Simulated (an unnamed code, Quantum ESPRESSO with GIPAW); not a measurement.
# How far relaxation moves the shieldings of CsCdCl3

Shieldings are sensitive to bond lengths. How much do they change when the atoms and cell of CsCdCl3 are relaxed?

Method: DFT, LDA, plane-wave PAW, default files, scalar-relativistic, relaxation, in the unnamed code.

Most raw output is cut from this account.

The database entry behind the starting cell is an old determination (1928), so it need not match the best structure at ambient conditions.

**1. Set-up**

The structure is cubic, space group Pm-3m (No. 221). Conventional cell: a = 5.200 Å, b = 5.200 Å, c = 5.200 Å, α = 90.00°, β = 90.00°, γ = 90.00°. Nearest to Cs lie 12 Cl at 3.68 Å. Nearest to Cd lie 6 Cl at 2.60 Å. Cl has 2 Cd at 2.60 Å and 4 Cs at 3.68 Å nearest. Farther neighbours and most contacts between anions are not listed.

The unnamed code does the relaxation; the shieldings come from Quantum ESPRESSO with GIPAW.

**2. A first single point**

This run solves the electrons self-consistently at fixed geometry.

input.yaml reads:

```yaml
crystal:
  lattice:
    - [5.2, 0.0, 0.0]
    - [0.0, 5.2, 0.0]
    - [0.0, 0.0, 5.2]
  atoms:
    - { symbol: Cs, position: [0.0, 0.0, 0.0] }
    - { symbol: Cd, position: [0.5, 0.5, 0.5] }
    - { symbol: Cl, position: [0.5, 0.5, 0.0] }
    - { symbol: Cl, position: [0.5, 0.0, 0.5] }
    - { symbol: Cl, position: [0.0, 0.5, 0.5] }
kpoints:
  mp_grid: { grid: [4, 4, 4] }
scf:
  occupations: { method: fermi_dirac, width: 0.02 }
hamiltonian:
  xc: lda
output:
  forces: true
  stress: true
  efg: { quadrupole_moments_barn: { Cs: -0.00343, Cl: -0.08112 } }
```

Run with:

```console
> dft run input.yaml --threads 2 --pin off --max-ram 4096MiB --backend cpu --events-out ev --progress --plain --runs-dir out
```

It took 7.9 s on 2 threads of Arm Neoverse N1, shared host; peak memory 0.46 GiB.

| Property | Result |
| --- | --- |
| free energy | -16762.4262 eV |
| Fermi energy | 4.474 eV |
| gap by band count | 1.511 eV |
| electrons | 50 |
| symmetry operations | 48 |
| pressure | -1.903 GPa |

At -1.9 GPa the cell is away from the equilibrium volume of this level: left free, it would shrink.

**3. Relaxation**

Lattice and positions are set free, within the symmetry that the program keeps.

input.yaml, the sections that differ from step 2:

```yaml
scf:
  occupations: { method: fixed }
relax:
  f_tol: 0.015
  max_steps: 80
  cell: {}
output:
  forces: true
  write_density: true
  write_potential: true
  elf: true
  volumetric_format: npy
# crystal, kpoints, hamiltonian: as in step 2
```

The job ended after 15 s (2 threads; peak memory 0.4 GiB; 20 s of CPU time).

Step by step:

```
step  energy less that of the first step (eV)  largest force component (eV/Å)  pressure (GPa)  volume (Å³)
   1                                   0.0000                          0.0000           -1.90       140.61
   2                                  -0.0430                          0.0000           -0.24       134.44
   3                                  -0.0436                          0.0000            0.03       133.60
  4*                                  -0.0433                          0.0000            0.03       133.60
```

Relaxation steps marked * repeat the geometry before them on a plane-wave basis chosen anew for their cell, so energy and pressure can jump there.

Forces are held to the 48 operations that the run works with; a distortion that breaks them can't arise in this run.

```
conventional cell, symmetrised  before  after  change
                         a (Å)   5.200  5.112  -1.7 %
                         b (Å)   5.200  5.112  -1.7 %
                         c (Å)   5.200  5.112  -1.7 %
              volume (Å³/atom)   28.12  26.72  -5.0 %
```

Final coordinates:

```xyz
5
Lattice="5.1121 0.0000 0.0000 0.0000 5.1121 0.0000 0.0000 0.0000 5.1121" Properties=species:S:1:pos:R:3 pbc="T T T"
Cs    0.0000    0.0000    0.0000
Cd    2.5561    2.5561    2.5561
Cl    2.5561    2.5561    0.0000
Cl    2.5561    0.0000    2.5561
Cl    0.0000    2.5561    2.5561
```

The relaxation ends with a pressure of 0.03 GPa.

**4. Shieldings on the relaxed structure**

The current that a uniform magnetic field induces gives the shielding at each nucleus.

pw.x and gipaw.x (a patched development version of Quantum ESPRESSO), LDA, 55 Ry, mesh 4×4×4.

nmr.in reads:

```
&inputgipaw
  job = 'nmr'
  prefix = 'x'
  tmp_dir = './tmp/'
  restart_mode = 'from_scratch'
  verbosity = 'low'
  q_gipaw = 0.01
  spline_ps = .true.
  conv_threshold = 1.0d-14
  use_nmr_macroscopic_shape = .false.
  pawproj(1) = .true.
  pawproj(2) = .true.
  pawproj(3) = .true.
/
```

Run with:

```console
> mpirun -np 2 gipaw.x -in nmr.in > nmr.out
```

Before and after:

```
site  atom no.  mean bond before (Å)  after (Å)  σ_iso before (ppm)  after (ppm)
  Cs         1                 3.677      3.615              5402.1       5342.5
  Cd         2                 2.600      2.556              3467.7       3366.0
  Cl         3                 3.318      3.262               729.1        734.2
```

**5. What came out**

* σ_iso of Cs: 5342 ppm
* σ_iso of Cd: 3366 ppm
* σ_iso of Cl: 734.2 ppm

In words: The largest change of shielding is -101.7 ppm, on Cd. The largest move of an atom is 0.000 Å in the cell's frame. Spin-orbit coupling is missing, which matters for Cs. The scalar-relativistic files are used with non-relativistic response operators, which weighs most on the heavy atoms' own shieldings. This build of gipaw.x prints that it is not audited and that its numbers are no references by themselves. The session's other runs are not shown; 2 of its 14 runs failed.

[Logs are printed without paths, hosts, clocks, repeated set-up lines and the standing remarks that a program may print on its own settings, such as how far it seeks lower states.]

[Hosts, paths, dates, database ids (printed as entryN), source tags and the programs' standing remarks are cut or masked in the printed files.]

[This study's Quantum ESPRESSO runs used a patched development version (8.0dev).]
